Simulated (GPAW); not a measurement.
# Sr2MgReO6 (I4/m): the O K absorption edge, part 2 of 2

What does one-electron theory with a core hole give for the O K edge of Sr2MgReO6 (I4/m)?

GPAW 26.7.0; X-ray absorption from dipole matrix elements to empty bands, plane-wave PAW LDA.

So far. Step 2 (The field without a hole): The mesh shows no gap, so the system is treated as a metal and the core electron is put at the Fermi level (neutral cell).

## 4. Spectrum with XCH, O atom 5

The holes are 5.6 Å apart. In GPAW the data set carries the hole's charge, so charge=0 means a charged cell and charge=-1 a neutral one. The excited electron is kept in the cell, where it fills the lowest empty states and screens the hole. After the field has converged, empty bands are computed with the density fixed and the dipole matrix elements are summed.

The absorber has 1 Re at 1.94 Å and 1 Mg at 2.07 Å (bent, 165°, site symmetry m).

xas.py

```python
import numpy as np
from ase import Atoms
from ase.parallel import parprint, paropen
from gpaw import GPAW, PW, FermiDirac, Mixer, MixerDif, setup_paths
from gpaw.test import gen
setup_paths.insert(0, '.')
gen('O', name='fch1s', xcname='LDA', corehole=(1, 0, 1), write_xml=True)
from gpaw.mpi import world
world.barrier()

atoms = Atoms('ReSr2MgO6',
    cell=[[0, -5.620642, 0],
     [-5.620642, 0, 0],
     [2.810321, -2.810321, -4.018096]],
    scaled_positions=[[0, 0, 0],
     [0.75, 0.75, 0.5],
     [0.25, 0.25, 0.5],
     [0.5, 0.5, 0],
     [0.7909565, 0.2738435, 0],
     [0.2090435, 0.7261565, 0],
     [0.7261565, 0.7909565, 0],
     [0.2738435, 0.2090435, 0],
     [0.757556, 0.242444, 0.484888],
     [0.242444, 0.757556, 0.515112]],
    pbc=True)
atoms.calc = calc = GPAW(legacy_gpaw=True, mode=PW(500, force_complex_dtype=True), xc='LDA', setups={4: 'fch1s'},
    kpts={'size': (5, 5, 5), 'gamma': True}, occupations=FermiDirac(0.1),
    charge=-1, mixer=Mixer(0.1, 5, 50), maxiter=150,
    convergence={'density': 0.0001, 'eigenstates': 1e-6}, txt='scf.txt')
energy = atoms.get_potential_energy() + calc.get_reference_energy()
ef = calc.get_fermi_level()
out = dict(energy=energy, fermi=ef, forces=atoms.get_forces().tolist())
parprint(f'all-electron energy {energy:.4f} eV, Fermi level {ef:.4f} eV')
ev = np.array([[calc.get_eigenvalues(k, s) for k in range(len(calc.get_ibz_k_points()))] for s in range(calc.get_number_of_spins())])
out['homo'], out['lumo'], out['counts'] = ev[ev < ef].max(), ev[ev > ef].min(), sorted(set((ev < ef).sum((0, 2)).tolist()))
out['filled'] = (ev[:, 0] < ef).sum(1).tolist()

from ase.units import Ha
from gpaw.xas import dipole_matrix_elements
nb = int(calc.get_number_of_electrons() / 2) + 84
top, nb = nb, nb + 8 + nb // 12
nscf = calc.fixed_density(kpts={'size': (6, 6, 6), 'gamma': True}, nbands=nb,
    convergence={'bands': top, 'eigenstates': 5e-3}, maxiter=60, txt='nscf.txt')
cell = atoms.cell.array
ops = [cell.T @ U.T @ np.linalg.inv(cell.T) for U in nscf.wfs.kd.symmetry.op_scc]
E = np.arange(-6, 34, 0.1)
fwhm = np.interp(E, [4, 25], [0.9, 3.5])
Y, X, zero, highest = 0, 0, 1e9, 1e9
for spin in range(nscf.get_number_of_spins()):
    wfs = nscf.wfs
    mine = wfs.bd.get_slice()  # this rank's bands
    A = dipole_matrix_elements(wfs.setups[4])
    eps = np.zeros((wfs.kd.nibzkpts, nb))
    d = np.zeros((3, A.shape[1], wfs.kd.nibzkpts, nb), complex)
    for kpt in wfs.kpt_u:
        if kpt.s == spin and 4 in kpt.P_ani:
            eps[kpt.k, mine] = kpt.eps_n * Ha
            d[:, :, kpt.k, mine] = (kpt.weight * wfs.nspins / 2) ** 0.5 * np.inner(A, kpt.P_ani[4])
    world.sum(eps)
    world.sum(d)
    T = np.einsum('amkn,bmkn->abkn', d, d.conj()).real
    T = sum(np.einsum('ai,ijkn,bj->abkn', R, T, R) for R in ops) / len(ops)
    empty = eps > ef
    zero, highest = min(zero, eps[empty].min()), min(highest, eps[:, top - 1].min())
    lines = [(eps, T, empty)] if spin == 0 else lines + [(eps, T, empty)]
for eps, T, empty in lines:
    f = np.einsum('aakn->akn', T).reshape(3, -1)
    x = eps.ravel() - zero
    w = np.interp(x, E, fwhm) / 2.35482
    g = np.exp(-0.5 * ((E[:, None] - x) / w) ** 2) / (w * (2 * np.pi) ** 0.5)
    Y = Y + (f * empty.ravel()) @ g.T
    X = X + (f * ~empty.ravel()) @ g.T
out.update(E=E.round(2).tolist(), xas=Y.tolist(), xes=X.tolist(), zero=zero, valid=highest - zero, nk=len(eps), nb=nb)
for i in range(0, len(E), 10):
    parprint(f'{E[i]:7.2f}', *(f'{v:10.3e}' for v in Y[:, i]))
import json
with paropen('out.json', 'w') as f:
    json.dump(out, f)
```

Command:

```console
$ OMP_NUM_THREADS=1 mpirun -n 4 gpaw python xas.py
```

Numbers of over 12 decimals in the logs are rounded to 6 here.

The program printed:

```text
Input parameters:
  charge: -1
  convergence: {density: 0.0001,
                eigenstates: 1e-06}
  kpts: {gamma: True,
         size: (5, 5, 5)}
  maxiter: 150
  mixer: {backend: pulay,
          beta: 0.1,
          method: separate,
          nmaxold: 5,
          weight: 50}
  mode: {ecut: 500.0,
         force_complex_dtype: True,
         name: pw}
  occupations: {fixmagmom: False,
                name: fermi-dirac,
                width: 0.1}
  setups: {4: fch1s}

Initialize ...

[... PAW data sets ...]

Reference energy: -643263.912348  # eV

Spin-paired calculation

[... convergence settings ...]
Symmetries present (total): 2
  [... symmetry matrices ...]

125 k-points: 5 x 5 x 5 Monkhorst-Pack grid
39 k-points in the irreducible part of the Brillouin zone
       k-points in crystal coordinates                weights
   0:     0.00000000    0.00000000    0.00000000          1/125
   1:     0.00000000    0.00000000    0.20000000          2/125
   2:     0.00000000    0.00000000    0.40000000          2/125
   3:     0.00000000    0.20000000    0.00000000          4/125
   4:     0.00000000    0.20000000    0.20000000          4/125
   5:     0.00000000    0.20000000    0.40000000          2/125
   6:     0.00000000    0.40000000   -0.20000000          2/125
   7:     0.00000000    0.40000000    0.00000000          4/125
   8:     0.00000000    0.40000000    0.40000000          4/125
   9:     0.20000000   -0.40000000   -0.20000000          2/125
          ...
  38:     0.40000000    0.40000000    0.40000000          4/125

Wave functions: Plane wave expansion
  Cutoff energy: 500.000 eV
  Number of coefficients (min, max): 3208, 3236
  Pulay-stress correction: 0.000000 eV/Ang^3 (de/decut=0.000000)
  Using FFTW library
  Wavefunction extrapolation:
    Improved wavefunction reuse through dual PAW basis

Occupation numbers: Fermi-Dirac:
  width: 0.1000  # eV

Eigensolver
   Davidson(niter=2)

Densities:
  Coarse grid: 30*30*30 grid
  Fine grid: 60*60*60 grid
  Total Charge: 0.000000

Density mixing:
  Method: separate
  Backend: pulay
  Linear mixing parameter: 0.1
  old densities: 5
  Width of damping distribution: 1.1
  Damping of long wavelength oscillations: 50

[... Hamiltonian set-up ...]
Number of atoms: 10
Number of atomic orbitals: 54
Number of bands in calculation: 52
Number of valence electrons: 80
Bands to converge: occupied

... initialized

Initializing position-dependent things.

Density initialized from atomic densities
Creating initial wave functions:
  52 bands from LCAO basis set

           O          Re
             Mg   O
        O      O

             O      Sr
           Sr     O

Atomic positions and initial magnetic moments

Positions:
   0 Re     0.000000    0.000000    0.000000    ( 0.0000,  0.0000,  0.0000)
   1 Sr    -2.810321   -5.620642   -2.009048    ( 0.0000,  0.0000,  0.0000)
   2 Sr     0.000000   -2.810321   -2.009048    ( 0.0000,  0.0000,  0.0000)
   3 Mg    -2.810321   -2.810321    0.000000    ( 0.0000,  0.0000,  0.0000)
   4 O     -1.539176   -4.445683    0.000000    ( 0.0000,  0.0000,  0.0000)
   5 O     -4.081466   -1.174959    0.000000    ( 0.0000,  0.0000,  0.0000)
   6 O     -4.445683   -4.081466    0.000000    ( 0.0000,  0.0000,  0.0000)
   7 O     -1.174959   -1.539176    0.000000    ( 0.0000,  0.0000,  0.0000)
   8 O     -0.000000   -5.620642   -1.948327    ( 0.0000,  0.0000,  0.0000)
   9 O     -2.810321   -2.810321   -2.069769    ( 0.0000,  0.0000,  0.0000)

Unit cell:
           periodic     x           y           z      points  spacing
  1. axis:    yes    0.000000   -5.620642    0.000000    30     0.1535
  2. axis:    yes   -5.620642    0.000000    0.000000    30     0.1535
  3. axis:    yes    2.810321   -2.810321   -4.018096    30     0.1339

  Lengths:   5.620642   5.620642   5.651628
  Angles:  119.818798  60.181202  90.000000

Effective grid spacing dv^(1/3) = 0.1675

iter:   1  -103.943451
iter:   2   -99.711193   -0.68  -1.06
iter:   3   -95.395797   -0.76  -1.18
iter:   4   -94.873106   -1.49  -1.42
iter:   5   -94.746696   -1.92  -1.53
iter:   6   -94.672521   -2.19  -1.71
iter:   7   -94.662230   -3.37  -2.48
iter:   8   -94.661275c  -3.65  -2.61
iter:   9   -94.658281c  -3.71  -2.73
iter:  10   -94.658195c  -4.77  -3.26
iter:  11   -94.657840c  -4.96  -3.32
iter:  12   -94.657847c  -5.66  -3.56
iter:  13   -94.657801c  -5.77  -3.63
iter:  14   -94.657764c  -6.10c -3.81
iter:  15   -94.657754c  -6.46c -3.98
iter:  16   -94.657763c  -6.94c -4.19c

Converged after 16 iterations.

Dipole moment: (0.384652, -0.379051, -0.000000) |e|*Ang

Energy contributions relative to reference atoms: (reference = -643263.912348)

Kinetic:        +54.544601
Potential:      -58.480798
External:        +0.000000
XC:             -89.888332
Entropy (-ST):   -0.226393
Local:           -0.720038
SIC:             +0.000000
--------------------------
Free energy:    -94.770960
Extrapolated:   -94.657763

Showing only first 2 kpts
 Kpt  Band  Eigenvalues  Occupancy
  0    38      5.45582    2.00000
  0    39      7.81605    1.88342
  0    40      7.87785    1.79400
  0    41      7.96255    1.57747

  1    38      5.28828    2.00000
  1    39      7.82041    1.87855
  1    40      8.09070    1.01790
[...]
Fermi level: 8.09428

No gap
No difference between direct/indirect transitions

Forces in eV/Ang:
  0 Re    4.22220   -3.20727    0.00000
  1 Sr   -0.03509   -0.05471   -0.14216
  2 Sr   -0.03509   -0.05471    0.14216
  3 Mg   -0.76895    0.93547    0.00000
  4 O    -2.01825    1.55165    0.00000
  5 O    -0.48398    0.53578    0.00000
  6 O    -0.39309   -0.09549    0.00000
  7 O    -0.12039    0.22190    0.00000
  8 O    -0.18439    0.08528    0.24180
  9 O    -0.18439    0.08528   -0.24180
Scalar-relativistic atomic LDA calculation for O (Oxygen, Z=8)
Core hole in 1s state (1s occupation: 1.0)
300 radial gridpoints.
|------------------------------------------------|
|------------------------------------------------|
[... the atom generator's iteration count ...]

Energy contributions:
-------------------------
Kinetic:      +54.046737
XC:            -5.876031
Potential:   -102.458324
-------------------------
Total:        -54.287618

state      eigenvalue         ekin         rmax
-----------------------------------------------
1s^1.0 :   -21.731873    30.611423        0.127
2s^2.0 :    -1.594915     4.066245        0.801
2p^4.0 :    -1.067100     3.825706        0.682
-----------------------------------------------
(units: Bohr and Hartree)

Generating PAW setup
Kinetic energy of the core from tauc = 30.636371
Cutoffs:
rc(s)=1.300
rc(p)=1.130
rc(d)=1.170
rc(vbar)=1.300
rc(comp)=1.260
rc(nct)=1.300

Kinetic energy of the core states: 30.611423
Charge: 1.0
Core electrons: 1.0
Valence electrons: 6.0
Pseudo-core charge: 0.000198
Shape function alpha=6.299
Pseudo-electron charge 5.280306
state    eigenvalue         norm
--------------------------------
2s(2) :    -1.594915     1.065643
*s    :    -0.594915
2p(4) :    -1.067100     0.787205
*p    :    -0.067100
*d    :     0.000000
--------------------------------

Diagonalizing with gridspacing h=0.050

state   all-electron     PAW
-------------------------------
2s:      -1.594915    -1.596334
2p:      -1.067100    -1.073375
*d:                   -0.060686
*f:                   -0.013559
-------------------------------
all-electron energy -643358.5701 eV, Fermi level 8.0943 eV
[...]
31.00  4.980e-05  4.186e-05  6.550e-05
  32.00  5.370e-05  4.640e-05  5.571e-05
  33.00  5.709e-05  5.168e-05  4.640e-05
```

It took 2.9 min on 4 MPI ranks of Intel Xeon Platinum 8488C (Sapphire Rapids), shared host; peak memory 0.53 GiB; 12 min of CPU time.

The O K spectrum, O atom 5, excited-electron core hole (neutral cell) (energy from the lowest empty level; intensity scaled to a mean of 1 over the first 20 eV; polarised curves are means over the symmetry-equivalent atoms):

```tsv
E (eV)	isotropic	ε ⊥ c	ε ∥ c
-2.0	0.00	0.00	0.00
-1.4	0.00	0.00	0.00
-0.8	0.05	0.04	0.06
-0.2	0.65	0.51	0.92
0.4	1.00	0.78	1.45
1.0	0.17	0.13	0.26
1.6	0.00	0.00	0.01
2.2	0.03	0.02	0.06
2.8	0.22	0.16	0.34
3.4	0.91	0.85	1.03
4.0	2.10	2.25	1.81
4.6	3.10	3.54	2.24
5.2	2.59	2.90	1.97
5.8	1.46	1.46	1.46
6.4	0.72	0.65	0.86
7.0	0.58	0.51	0.72
7.6	0.82	0.80	0.86
8.2	1.28	1.41	1.03
8.8	1.59	1.77	1.23
9.4	1.63	1.75	1.38
10.0	1.71	1.85	1.42
10.6	1.75	1.97	1.32
11.2	1.61	1.86	1.12
11.8	1.32	1.54	0.88
12.4	0.99	1.17	0.65
13.0	0.72	0.83	0.48
13.6	0.52	0.59	0.38
14.2	0.41	0.44	0.33
14.8	0.38	0.40	0.35
15.4	0.43	0.42	0.47
16.0	0.53	0.46	0.66
16.6	0.65	0.52	0.90
17.2	0.75	0.57	1.10
17.8	0.80	0.61	1.19
18.4	0.80	0.62	1.15
19.0	0.75	0.62	1.01
19.6	0.70	0.63	0.85
20.2	0.68	0.67	0.72
20.8	0.69	0.72	0.63
21.4	0.71	0.77	0.58
22.0	0.73	0.82	0.56
22.6	0.75	0.84	0.56
23.2	0.76	0.85	0.58
23.8	0.76	0.84	0.62
24.4	0.77	0.82	0.66
25.0	0.76	0.79	0.71
25.6	0.76	0.76	0.76
26.2	0.76	0.73	0.81
26.8	0.76	0.71	0.86
27.4	0.77	0.69	0.92
28.0	0.78	0.68	0.98
28.6	0.79	0.67	1.04
29.2	0.81	0.67	1.09
29.8	0.83	0.68	1.12
30.4	0.84	0.71	1.11
31.0	0.84	0.74	1.06
31.6	0.84	0.78	0.97
```

Main maxima below 24 eV (height): 0.2 eV (1.11), 4.7 eV (3.13), 10.5 eV (1.76) and 18.0 eV (0.81). A K edge sees empty p states; the first features are O p mixed into the empty d states of the Re neighbours, and the broad ones above probably into the cations' higher empty bands.

The total-energy difference is 534.00 eV. One term is added: -8.83 eV, since the hole is spin-paired here and a spin-polarised one costs that much less in the free atom (computed apart). The photon energy is then 525.17 eV. The functional leaves an error in such absolute values: in the free atom LDA prices this hole 4.1 eV below PBE (computed apart), and PBE is itself good to a few eV.

## 5. Spectrum with XCH, O atom 9

The holes are 5.6 Å apart. The excited electron is kept in the cell, where it fills the lowest empty states and screens the hole. After the field has converged, empty bands are computed with the density fixed and the dipole matrix elements are summed.

The absorber has 1 Re at 1.95 Å and 1 Mg at 2.07 Å (linear, site symmetry 4).

Changes to xas.py since step 4:

```diff
@@ -25,3 +25,3 @@
     pbc=True)
-atoms.calc = calc = GPAW(legacy_gpaw=True, mode=PW(500, force_complex_dtype=True), xc='LDA', setups={4: 'fch1s'},
+atoms.calc = calc = GPAW(legacy_gpaw=True, mode=PW(500, force_complex_dtype=True), xc='LDA', setups={8: 'fch1s'},
     kpts={'size': (5, 5, 5), 'gamma': True}, occupations=FermiDirac(0.1),
@@ -51,3 +51,3 @@
     mine = wfs.bd.get_slice()  # this rank's bands
-    A = dipole_matrix_elements(wfs.setups[4])
+    A = dipole_matrix_elements(wfs.setups[8])
     eps = np.zeros((wfs.kd.nibzkpts, nb))
@@ -55,5 +55,5 @@
     for kpt in wfs.kpt_u:
-        if kpt.s == spin and 4 in kpt.P_ani:
+        if kpt.s == spin and 8 in kpt.P_ani:
             eps[kpt.k, mine] = kpt.eps_n * Ha
-            d[:, :, kpt.k, mine] = (kpt.weight * wfs.nspins / 2) ** 0.5 * np.inner(A, kpt.P_ani[4])
+            d[:, :, kpt.k, mine] = (kpt.weight * wfs.nspins / 2) ** 0.5 * np.inner(A, kpt.P_ani[8])
     world.sum(eps)
```

The program printed:

```text
Input parameters:
  charge: -1
  convergence: {density: 0.0001,
                eigenstates: 1e-06}
  kpts: {gamma: True,
         size: (5, 5, 5)}
  maxiter: 150
  mixer: {backend: pulay,
          beta: 0.1,
          method: separate,
          nmaxold: 5,
          weight: 50}
  mode: {ecut: 500.0,
         force_complex_dtype: True,
         name: pw}
  occupations: {fixmagmom: False,
[...]
*p    :    -0.067100
*d    :     0.000000
--------------------------------

Diagonalizing with gridspacing h=0.050

state   all-electron     PAW
-------------------------------
2s:      -1.594915    -1.596334
2p:      -1.067100    -1.073375
*d:                   -0.060686
*f:                   -0.013559
-------------------------------
all-electron energy -643358.5548 eV, Fermi level 8.1069 eV
[...]
32.00  5.805e-05  5.805e-05  6.257e-05
  33.00  4.945e-05  4.945e-05  7.575e-05
[key lines of the parts left out:]
Converged after 15 iterations.
Dipole moment: (0.460843, -0.460843, -0.068700) |e|*Ang
Free energy:    -94.752425
Fermi level: 8.10690
```

The job ended after 94 s (4 MPI ranks; peak memory 0.41 GiB).

The O K spectrum, O atom 9, excited-electron core hole (neutral cell) (energy from the lowest empty level; intensity scaled to a mean of 1 over the first 20 eV; polarised curves are means over the symmetry-equivalent atoms):

```tsv
E (eV)	isotropic	ε ⊥ c	ε ∥ c
-2.0	0.00	0.00	0.00
-1.4	0.00	0.00	0.00
-0.8	0.05	0.07	0.01
-0.2	0.62	0.90	0.06
0.4	0.94	1.38	0.07
1.0	0.16	0.24	0.01
1.6	0.01	0.01	0.00
2.2	0.05	0.06	0.02
2.8	0.30	0.34	0.22
3.4	1.14	1.06	1.31
4.0	2.54	2.10	3.42
4.6	3.10	2.59	4.11
5.2	2.33	2.13	2.74
5.8	1.31	1.32	1.28
6.4	0.64	0.70	0.51
7.0	0.57	0.63	0.43
7.6	0.86	0.80	0.99
8.2	1.33	0.96	2.08
8.8	1.59	1.14	2.48
9.4	1.56	1.26	2.15
10.0	1.60	1.28	2.24
10.6	1.64	1.20	2.52
11.2	1.50	1.06	2.38
11.8	1.22	0.86	1.94
12.4	0.93	0.64	1.50
13.0	0.69	0.48	1.11
13.6	0.51	0.39	0.76
14.2	0.41	0.36	0.52
14.8	0.40	0.40	0.39
15.4	0.46	0.53	0.34
16.0	0.58	0.72	0.32
16.6	0.71	0.91	0.32
17.2	0.79	1.02	0.33
17.8	0.82	1.05	0.35
18.4	0.81	1.02	0.38
19.0	0.78	0.97	0.41
19.6	0.76	0.91	0.45
20.2	0.74	0.85	0.50
20.8	0.72	0.79	0.58
21.4	0.71	0.73	0.68
22.0	0.70	0.66	0.79
22.6	0.70	0.61	0.88
23.2	0.69	0.57	0.92
23.8	0.68	0.57	0.90
24.4	0.66	0.59	0.81
25.0	0.65	0.62	0.70
25.6	0.64	0.67	0.59
26.2	0.65	0.72	0.50
26.8	0.66	0.77	0.44
27.4	0.69	0.84	0.40
28.0	0.74	0.91	0.39
28.6	0.79	0.98	0.40
29.2	0.85	1.05	0.44
29.8	0.90	1.10	0.52
30.4	0.94	1.10	0.62
31.0	0.96	1.06	0.75
31.6	0.96	0.99	0.90
```

Main maxima below 24 eV (height): 0.2 eV (1.04), 4.5 eV (3.12), 10.5 eV (1.64) and 17.9 eV (0.82). 

The total-energy difference is 534.01 eV. With the free-atom term of -8.83 eV for this edge, the photon energy is 525.18 eV.

## 6. Site by site

```tsv
atom	surroundings	onset shift (eV)	energy of the highest intensity below 16 eV
5	1 Re at 1.94 Å and 1 Mg at 2.07 Å (bent, 165°, site symmetry m)	+0.00	4.7
9	1 Re at 1.95 Å and 1 Mg at 2.07 Å (linear, site symmetry 4)	+0.01	4.5
```

On one energy scale, from the first site's zero:

```tsv
E (eV)	atom 5	atom 9
-2.0	0.00	0.00
-1.0	0.01	0.01
0.0	0.96	0.89
1.0	0.17	0.18
2.0	0.01	0.02
3.0	0.38	0.48
4.0	2.10	2.51
5.0	2.91	2.68
6.0	1.15	1.04
7.0	0.58	0.56
8.0	1.12	1.16
9.0	1.61	1.59
10.0	1.71	1.60
11.0	1.68	1.57
12.0	1.21	1.12
13.0	0.72	0.69
14.0	0.43	0.44
15.0	0.39	0.41
16.0	0.53	0.58
17.0	0.72	0.77
18.0	0.81	0.82
19.0	0.75	0.79
20.0	0.69	0.74
21.0	0.70	0.72
22.0	0.73	0.70
23.0	0.76	0.69
24.0	0.76	0.67
25.0	0.76	0.65
26.0	0.76	0.64
27.0	0.76	0.67
28.0	0.78	0.73
29.0	0.81	0.83
30.0	0.84	0.92
31.0	0.84	0.96
32.0	0.84	0.95
```

## 7. Summary of results

| Item | Value |
| --- | --- |
| absorber and edge | O K, atom 5 of the ground-state input (counted from 1) |
| surroundings | 1 Re at 1.94 Å and 1 Mg at 2.07 Å (bent, 165°, site symmetry m) |
| highest intensity below 16 eV | 4.7 eV above the zero, height 3.13 |
| photon energy of the zero, with the added terms | 525.2 eV (raw 534.0 eV; LDA puts this hole about 4 eV below PBE, itself good to a few eV) |

The O K edge of atom 5, with 1 Re at 1.94 Å and 1 Mg at 2.07 Å (bent, 165°, site symmetry m), has its highest intensity of the first 16 eV at 4.7 eV above the zero, near 530 eV in photon energy (LDA puts this hole about 4 eV below PBE, itself good to a few eV), 3.1 times the mean level of the first 20 eV (Gaussian full width 0.9 eV up to 4 eV, rising linearly to 3.5 eV at 25 eV). The O K spectra of the 2 sites differ in shape by up to 8 % r.m.s. after the best shift, and their zeros spread over 0.01 eV. At the O K edge of atom 5 polarisation matters most near 4.8 eV, where the curves differ by 1.4 on this scale. The primitive cell holds an odd number of electrons, so a spin-paired run has to come out metallic; that is right for a metal, but some such compounds are magnetic or distorted insulators. The holes are only 5.6 Å apart, so the shape is probably not converged with cell size; no larger cell was run here. The mesh is coarse (0.26 Å⁻¹ between points), so small maxima may be mesh ripples. The structure is a computed Materials Project entry and may be a hypothetical form.

[Banner, clock and machine lines of the logs are left out without a mark of their own.]

[Logs are printed without paths, hosts, clocks, repeated set-up lines and the standing remarks that a program may print on its own settings, such as how far it seeks lower states.]

[Hosts, paths, dates, database ids (printed as entryN), source tags and the programs' standing remarks are cut or masked in the printed files.]

[Lists of maxima count a maximum above −3 eV only where it reaches 4 % of the highest in the window and stands out from its surroundings by 2 % of it (1.5 % where it reaches 55 %); shoulders and weaker maxima are passed over, and of the rest the first, up to two pre-edge ones and the few strongest are named.]
